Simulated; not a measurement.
# How many bands does the GW gap of CBrF3 (P2_1/c) need?, part 2 of 2

Aim: see how the G0W0 gap of CBrF3 (P2_1/c) on PBE moves with empty bands and screening cutoff, and what each rung costs.

G0W0 on PBE, plane waves, PAW; PAW set soft_1. Known limits of the many-body steps: not at the basis limit; no spin-orbit coupling; coarse k mesh.

So far. Step 4 (1052 empty bands, screening to 120 eV): Against the run with 2×2×2 mesh, 489 empty bands, screening to 72 eV, PAW set soft_1 files, the gap moves by −0.019 eV.

### 5. Changing the frequency model: 2×2×2 mesh, 1052 empty bands, screening to 120 eV, plasmon pole, PAW set soft_1 files

A plasmon pole stands in for the full frequency dependence of the screening; this run shows what that costs in accuracy.

File input.yaml:

```yaml
crystal:
  lattice:
    - [7.9616, 0.0, 0.0]
    - [0.0, 5.8533, 0.0]
    - [-3.0148630402, 0.0, 7.5675568613]
  atoms:
    - { symbol: C, position: [0.8019228836, 0.1087765861, 0.6875466131] }
    - { symbol: C, position: [0.1980771164, 0.6087765861, 0.8124533869] }
    - { symbol: C, position: [0.1980771164, 0.8912234139, 0.3124533869] }
    - { symbol: C, position: [0.8019228836, 0.3912234139, 0.1875466131] }
    - { symbol: Br, position: [0.6476672577, 0.8868198133, 0.741661624] }
    - { symbol: Br, position: [0.3523327423, 0.3868198133, 0.758338376] }
    - { symbol: Br, position: [0.3523327423, 0.1131801867, 0.258338376] }
    - { symbol: Br, position: [0.6476672577, 0.6131801867, 0.241661624] }
    - { symbol: F, position: [0.9620068759, 0.121725103, 0.8217929354] }
    - { symbol: F, position: [0.0379931241, 0.621725103, 0.6782070646] }
    - { symbol: F, position: [0.0379931241, 0.878274897, 0.1782070646] }
    - { symbol: F, position: [0.9620068759, 0.378274897, 0.3217929354] }
    - { symbol: F, position: [0.7241975736, 0.3156138772, 0.6613413935] }
    - { symbol: F, position: [0.2758024264, 0.8156138772, 0.8386586065] }
    - { symbol: F, position: [0.2758024264, 0.6843861228, 0.3386586065] }
    - { symbol: F, position: [0.7241975736, 0.1843861228, 0.1613413935] }
    - { symbol: F, position: [0.8298667462, 0.0478050269, 0.5413839642] }
    - { symbol: F, position: [0.1701332538, 0.5478050269, 0.9586160358] }
    - { symbol: F, position: [0.1701332538, 0.9521949731, 0.4586160358] }
    - { symbol: F, position: [0.8298667462, 0.4521949731, 0.0413839642] }
kpoints:
  mp_grid: { grid: [2, 2, 2] }
hamiltonian:
  xc: pbe
  pseudopotentials: { kind: paw, paw: { folder: soft_1 } }
scf:
  occupations: { method: fixed }
gw:
  n_empty_bands: 1052
  ecut_chi: 120.0
  qp_bands: [v4, c4]
  qp_kpoints: band_edges
  screening: { model: godby_needs }
```

On the command line:

```sh
> dft run input.yaml --threads 2 --pin off --max-ram 92160MiB --backend cuda --events-out ev --progress --plain --runs-dir out --devices 1 --max-vram 13GiB
```

Numbers of over 12 decimals in the logs are rounded to 6 here.

The log of the run:

```text
GPUs: using 1 of 1 available (devices: 1).
[...]
GPU FFT provider: cuFFT
GPU libraries: cuBLAS 13.8.2, cuFFT 12.4.0, cuSOLVER 12.3.4
Crystal: 20 atoms, lattice volume = 352.661 Å³
Basis set: ecut = 420 eV, 6897 PW (Γ)
Bands: 84, of which v1, the nominal top of the filled ones, is band 64 counted from 1 (63 counted from 0)
Symmetry: 4 space group operations
[...]
k-points: 8
[...]
0    68      5.5727   -11.3782    -3.5220   -17.0967  0.8404     7.7991     7.7694  root
[...]
7    65      5.2538   -10.4724    -3.4021   -15.9416  0.8436     7.3409     7.3210  root
     7    66      5.2538   -10.4724    -3.4021   -15.9416  0.8436     7.3409     7.3210  root
     7    67      5.4070   -11.0222    -3.4519   -16.6250  0.8409     7.5798     7.5579  root
     7    68      5.4070   -11.0222    -3.4519   -16.6250  0.8409     7.5798     7.5579  root
[key lines of the parts left out:]
SCF converged after 10 iterations
Free energy (F): -21830.083603 eV
Fermi energy:    0.045670 eV
```

The job ended after 93 s (1 × NVIDIA H100 80GB HBM3 (shared by 6 runs) with 2 threads of AMD EPYC 7R13 (Zen 3), shared host; peak memory 3.9 GiB; 2.5 min of CPU time).

This step gave:

| Quantity | Value |
| --- | --- |
| bands summed | 1116 |
| plasmon-pole fit frequency | 22.37 eV |
| RPA ε∞ on this mesh (eigenvalues) | 1.945, 2.125, 2.158 |
| plane waves in the screening matrix | 1037 |
| G0W0 gap on the mesh | 9.134 eV |
| k of the valence top | -0.5, -0.5, 0 |
| k of the conduction bottom | 0, 0, 0 |
| starting gap on the mesh | 4.916 eV |
| least direct G0W0 gap on the computed points | 9.187 eV |

Against the run with 2×2×2 mesh, 1052 empty bands, screening to 120 eV, PAW set soft_1 files, the gap moves by +0.10 eV.

### 6. Changing the files and raising the bands: 2×2×2 mesh, 1560 empty bands, screening to 156 eV, hard PAW files

Other atomic data (hard PAW) test the pseudisation: the cutoff goes from 420 to 1050 eV and the valence electrons from 128 to 168, which opens shells that were frozen. Bands and screening cutoff change too, so the step is no clean test of the files.

This step: G0W0 on PBE, plane waves, PAW.

input.yaml, as its differences from that of step 5:

```diff
@@ -30,3 +30,3 @@
   xc: pbe
-  pseudopotentials: { kind: paw, paw: { folder: soft_1 } }
+  pseudopotentials: { kind: paw, source: dft }
 scf:
@@ -34,6 +34,6 @@
 gw:
-  n_empty_bands: 1052
-  ecut_chi: 120.0
+  n_empty_bands: 1560
+  ecut_chi: 156.0
   qp_bands: [v4, c4]
   qp_kpoints: band_edges
-  screening: { model: godby_needs }
+  screening: { model: contour_deformation }
```

The log of the run:

```text
GPUs: using 1 of 1 available (devices: 1).
[...]
GPU FFT provider: cuFFT
GPU libraries: cuBLAS 13.8.2, cuFFT 12.4.0, cuSOLVER 12.3.4
Crystal: 20 atoms, lattice volume = 352.661 Å³
Basis set: ecut = 1050 eV, 27277 PW (Γ)
Bands: 104, of which v1, the nominal top of the filled ones, is band 84 counted from 1 (83 counted from 0)
Symmetry: 4 space group operations
[...]
k-points: 8
[...]
0    88      6.3710   -11.3561    -3.7745   -17.0811  0.8285     8.3566     8.3214  root
[...]
7    85      6.0495   -10.4558    -3.6305   -15.9291  0.8342     7.9201     7.8922  root
     7    86      6.0495   -10.4558    -3.6305   -15.9291  0.8342     7.9201     7.8922  root
     7    87      6.2038   -11.0072    -3.6959   -16.6151  0.8306     8.1474     8.1156  root
     7    88      6.2038   -11.0072    -3.6959   -16.6151  0.8306     8.1474     8.1156  root
[key lines of the parts left out:]
SCF converged after 11 iterations
Free energy (F): -35245.315541 eV
Fermi energy:    0.836548 eV
```

It took 3.2 min on 1 × NVIDIA H100 80GB HBM3 (shared by 6 runs) with 2 threads; peak memory 9.9 GiB.

Numbers from this step:

- bands summed: 1644
- RPA ε∞ on this mesh (eigenvalues): 1.944, 2.122, 2.154
- plane waves in the screening matrix: 1547
- G0W0 gap on the mesh: 9.042 eV
- k of the valence top: -0.5, -0.5, 0
- k of the conduction bottom: 0, 0, 0
- starting gap on the mesh: 4.921 eV
- least direct G0W0 gap on the computed points: 9.094 eV

Against the run with 2×2×2 mesh, 1052 empty bands, screening to 120 eV, PAW set soft_1 files, the gap moves by +0.011 eV.

### 7. Convergence and cost

Times are wall times on 1 × NVIDIA H100 80GB HBM3 (shared by 6 runs) with 2 threads of AMD EPYC 7R13 (Zen 3), shared host, good to a factor of about two.

```
 mesh           files            frequency  bands summed  cutoff (eV)  start (eV)  G0W0 (eV)     time  host memory (GiB)
2×2×2  PAW set soft_1  contour deformation           236           36       4.916      9.127     14 s                1.4
2×2×2  PAW set soft_1  contour deformation           553           72       4.916      9.050     23 s                2.0
2×2×2  PAW set soft_1  contour deformation          1116          120       4.916      9.031     82 s                3.2
2×2×2  PAW set soft_1         plasmon pole          1116          120       4.916      9.134     93 s                3.9
2×2×2        hard PAW  contour deformation          1644          156       4.921      9.042  3.2 min                9.9
```

How the two edges are built up, in eV (the quasiparticle level is the starting level plus Σx plus Σc less Vxc):

```
       run               edge  start      Σx     Σc     Vxc     Z     QP
 236 bands        valence top   0.05  -20.65   2.57  -16.41  0.84  -1.62
 236 bands  conduction bottom   4.96  -10.20  -2.80  -15.54  0.85   7.50
 553 bands        valence top   0.05  -20.65   2.31  -16.41  0.83  -1.88
 553 bands  conduction bottom   4.96  -10.20  -3.13  -15.54  0.84   7.17
1116 bands        valence top   0.05  -20.65   2.06  -16.41  0.83  -2.13
1116 bands  conduction bottom   4.96  -10.20  -3.40  -15.54  0.84   6.90
```

### 8. Outcome

| Quantity | Value |
| --- | --- |
| 236 bands, 36 eV | 9.127 eV |
| 553 bands, 72 eV | 9.050 eV |
| 1116 bands, 120 eV | 9.031 eV |
| estimated limit in bands and cutoff | 9.01 eV |
| mesh and start | 2×2×2, PBE |

In words: A line in one over the bands through the two highest rungs gives 9.01 eV, −0.02 eV from the top rung; the pair below gives 8.99 eV, so the series converges faster than that law. The rungs stand 0.11 eV (236 bands), 0.04 eV (553 bands) and 0.02 eV (1116 bands) from it. From 236 to 1116 bands the gap moves by −0.10 eV while the time grows 5.8-fold. Σc changes by −0.51 eV at the valence top and −0.61 eV at the conduction bottom, so the levels themselves move more than the gap between them. The plasmon-pole model gives +0.10 eV against contour deformation, 2 % of the correction, and saved no time in this program. With hard PAW files and 1644 bands the gap is 9.04 eV; the line for the PAW set soft_1 files gives 9.03 eV at that count, a difference of +0.02 eV that holds the line's own error too. The cheapest rung within 0.1 eV of this estimate is that with 553 bands (23 s). The 2×2×2 mesh is coarse for this cell (its supercell is 12 Å along the shortest edge). The RPA ε∞ on it, from the PBE start, is 1.94, 2.13 and 2.16; such meshes misread the long-range screening, most where the gap is narrow. The many-body steps are scalar-relativistic: spin-orbit coupling is not in them.

[Paths, hosts, dates, memory and timing lines, banners, echoed tables and standing remarks are left out of the program output.]

[Logs are printed without paths, hosts, clocks, repeated set-up lines and the standing remarks that a program may print on its own settings, such as how far it seeks lower states.]

[Runs of the session that timed out or met a known fault of the program may be left out.]

[Cells called generated may have been cut or substituted from an entry of the Crystallography Open Database or the Materials Project.]

[Hosts, paths, dates, database ids (printed as entryN), source tags and the programs' standing remarks are cut or masked in the printed files.]
